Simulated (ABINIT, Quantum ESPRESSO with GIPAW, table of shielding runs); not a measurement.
# Li2Se in space group Fm-3m: GIPAW and the converse approach side by side, part 2 of 2

Aim: the absolute shielding of each site of Li2Se in space group Fm-3m by linear response (GIPAW) and by the converse method, at several levels.

ABINIT 10.8.3 and Quantum ESPRESSO with GIPAW.

So far, shielding along dipole (ppm): step 4 (converse method: dipole on Se1; PBE, zora 0, 18 Ha, 4×4×4 …) 2437.

### 5. Converse method: dipole on Se1; PBE, zora 0, 18 Ha, 3×3×3 (4 shifts)

Level of this step: DFT, PBE, plane-wave PAW (JTH 2.0), scalar-relativistic datasets, non-relativistic dipole terms (zora 0), shielding from the orbital moment that a nuclear dipole induces (ABINIT).

Against the first converse run the mesh is changed, to see how fast the orbital moment converges.

run.abi

```
ndtset 2
acell 3*1.0 Angstrom
rprim
  0.00000000 3.00250000 3.00250000
  3.00250000 0.00000000 3.00250000
  3.00250000 3.00250000 0.00000000
natom 3
ntypat 2
znucl 34 3
typat 1 2 2
xred
  0.00000000 0.00000000 0.00000000
  0.75000000 0.75000000 0.75000000
  0.25000000 0.25000000 0.25000000
pseudos "Se_PBE_JTH.xml, Li_PBE_JTH.xml"
ecut 18
pawecutdg 36
pawovlp -1
kptopt 3
ngkpt 3 3 3
nshiftk 4
shiftk 0.5 0.5 0.5  0.5 0 0  0 0.5 0  0 0 0.5
nband 6
occopt 1
nsym 1
symmorphi 0
istwfk *1
chkprim 0
chksymbreak 0
chksymtnons 0
optforces 0
optstress 0
pawcpxocc 2
usexcnhat 0
paral_atom 0
paral_kgb 0
prtden 0
prteig 0
prtebands 0
prtgsr 0
natnd 1
iatnd 1
atndlist 1 0 0
tolvrs1 1d-11
nstep1 50
rfddk2 1
rfdir2 1 1 1
iscf2 -3
getwfk2 -1
orbmag2 2
tolwfr2 1d-18
nstep2 30
prtwf2 0
```

Run with:

```bash
$ abinit run.abi > log
```

Numbers of over 12 decimals in the logs are rounded to 6 here.

Output:

```text
[... set-up and SCF cycles left out ...]

 Orbital magnetic moment computed with DFPT derivative wavefunctions

 Orbital magnetic moment, Cartesian directions :
 -2.44650340E-03 -6.31244724E-10 -5.29020994E-11

 Chern vector, Cartesian directions :
 -8.00155949E-07  3.13647921E-13  4.58791196E-12

 Orbital magnetic moment, term-by-term breakdown :
     rho(1) CC :  -1.33893874E-04 -4.69511388E-10 -1.28530595E-10
    rho(1) VV1 :  -7.04923579E-05  4.35145834E-13  1.64524446E-13
    rho(1) VV2 :   6.67621545E-07  9.02184585E-15  3.57352294E-14
     rho(0) NL :   1.06992952E-03 -1.38990949E-10  8.18098326E-11
   <L_R> terms :  -3.27232708E-04 -2.31926121E-11 -6.37914003E-12
 <A0.An> terms :   5.99678268E-06  6.05646783E-15 -2.45681217E-15
    Lamb terms :  -2.99147839E-03  0.00000000E+00  0.00000000E+00
 Chern vector, term-by-term breakdown :
  Ch CC :  -1.00428164E-06  3.56093258E-13  4.60243657E-12
 Ch vv1 :   2.04125688E-07 -4.24453362E-14 -1.45246061E-14
 Ch vv2 :   1.15143541E-21 -7.11188629E-22 -9.87581223E-22
[...]
---- first-order wavefunction calculations are completed ----

 respfn : d/dk was computed, but no 2DTE, so no DDB output.

== END DATASET(S) ==
```

Along the dipole the shielding is 2446.5 ppm. The Chern vector, which should vanish, has length 8.0e-07. In mesh series on salts like this, lengths over 2.5e-7 went with errors from several ppm on light ions to many hundreds on heavy ones, so the run counts as not converged.

### 6. Converse method: dipole on Se1; LDA, zora 0, 18 Ha, 3×3×3 (4 shifts)

Against the PBE run at zora 0 on the same mesh, the functional is changed.

Edit run.abi of step 5 so:

```diff
@@ -14,3 +14,3 @@
   0.25000000 0.25000000 0.25000000
-pseudos "Se_PBE_JTH.xml, Li_PBE_JTH.xml"
+pseudos "Se_LDA_JTH.xml, Li_LDA_JTH.xml"
 ecut 18
```

Run with:

```bash
$ abinit run.abi > log
```

Output:

```text
[... set-up and SCF cycles left out ...]

 Orbital magnetic moment computed with DFPT derivative wavefunctions

 Orbital magnetic moment, Cartesian directions :
 -2.38739548E-03 -2.01989257E-10 -2.58961788E-10

 Chern vector, Cartesian directions :
 -1.02682671E-06  7.30918402E-12 -5.84675333E-12

 Orbital magnetic moment, term-by-term breakdown :
     rho(1) CC :  -1.11607063E-04 -6.60369115E-11 -1.43172334E-10
    rho(1) VV1 :  -8.22830237E-05 -3.63930811E-13  5.37714323E-13
    rho(1) VV2 :   8.08094116E-07 -1.68784745E-14  2.73061445E-13
     rho(0) NL :   1.13577195E-03 -1.97729746E-10 -8.85877356E-11
   <L_R> terms :  -3.47324887E-04  6.21577123E-11 -2.80111969E-11
 <A0.An> terms :   6.02712979E-06  4.97751587E-16 -1.29753913E-15
    Lamb terms :  -2.98878768E-03  0.00000000E+00  0.00000000E+00
 Chern vector, term-by-term breakdown :
  Ch CC :  -1.31830542E-06  7.30342323E-12 -5.83578253E-12
 Ch vv1 :   2.91478712E-07  5.76078500E-15 -1.09707994E-14
 Ch vv2 :   1.58818678E-22 -1.36912551E-22 -1.99446793E-22
[...]
---- first-order wavefunction calculations are completed ----

 respfn : d/dk was computed, but no 2DTE, so no DDB output.

== END DATASET(S) ==
```

Along the dipole the shielding is 2387.4 ppm. The Chern vector, which should vanish, has length 1.0e-06. In mesh series on salts like this, lengths over 2.5e-7 went with errors from several ppm on light ions to many hundreds on heavy ones, so the run counts as not converged.

### 7. Cost against result

The runs with the dipole on the other atom differ from those above in iatnd alone.

```
                               level  dipole on  shielding along it (ppm)  Chern vector
PBE, zora 0, 18 Ha, 4×4×4 (4 shifts)        Se1                    2437.1       2.0e-07
PBE, zora 0, 18 Ha, 4×4×4 (4 shifts)        Li2                      77.6       1.4e-09
PBE, zora 0, 18 Ha, 3×3×3 (4 shifts)        Se1                    2446.5       8.0e-07
PBE, zora 0, 18 Ha, 3×3×3 (4 shifts)        Li2                      77.6       3.7e-09
LDA, zora 0, 18 Ha, 3×3×3 (4 shifts)        Se1                    2387.4       1.0e-06
LDA, zora 0, 18 Ha, 3×3×3 (4 shifts)        Li2                      75.9       4.6e-09
```

Isotropic shieldings in ppm, all without the macroscopic shape term. Core time is summed over the runs of a row, on shared hosts.

```
                          method  functional  relativity  cutoff             mesh  core time   σ Se1  σ Li2
                           GIPAW         PBE      scalar   65 Ry            7×7×7     21 min  2414.6   76.6
                        converse         PBE      zora 0   18 Ha  4×4×4, 4 shifts          -  2437.1   77.6
converse (too coarse for a site)         PBE      zora 0   18 Ha  3×3×3, 4 shifts          -  2446.5   77.6
converse (too coarse for a site)         LDA      zora 0   18 Ha  3×3×3, 4 shifts          -  2387.4   75.9
```

### 8. Results

```
σ_iso of 77Se (Se1), GIPAW            : 2414.6 ppm
σ_iso of 77Se (Se1), converse, zora 0 : 2437.1 ppm
σ_iso of 7Li (Li2), GIPAW             : 76.6 ppm
σ_iso of 7Li (Li2), converse, zora 0  : 77.6 ppm
```

In words: Without spin-orbit coupling the converse values lie +22.5 ppm (Se1) and +1.0 ppm (Li2) from GIPAW's. The two sets of PAW files freeze different cores on Se1 (2631 against 2991 ppm), so valence and core share the total differently. From mesh 3×3×3, 4 shifts to 4×4×4, 4 shifts the converse values move by -9.4 ppm (Se1) and +0.0 ppm (Li2). LDA in place of PBE moves Se1 by -59.1 ppm and Li2 by -1.7 ppm. The mesh is too coarse for a site at least, so part of that may be mesh error. This build of gipaw.x prints that it isn't audited and that its numbers are no references by themselves. GIPAW's mesh and the cutoffs were not varied. Atoms are fixed at the given structure, with no thermal motion. The shape term of a sphere, left out, would add about 9 ppm to every shielding, by GIPAW's valence susceptibility.

[Banner, clock, file and dataset-listing lines were taken out of the logs.]

[Logs are printed without paths, hosts, clocks, repeated set-up lines and the standing remarks that a program may print on its own settings, such as how far it seeks lower states.]

[Hosts, paths, dates, database ids (printed as entryN), source tags and the programs' standing remarks are cut or masked in the printed files.]

[This study's Quantum ESPRESSO runs used a patched development version (8.0dev).]
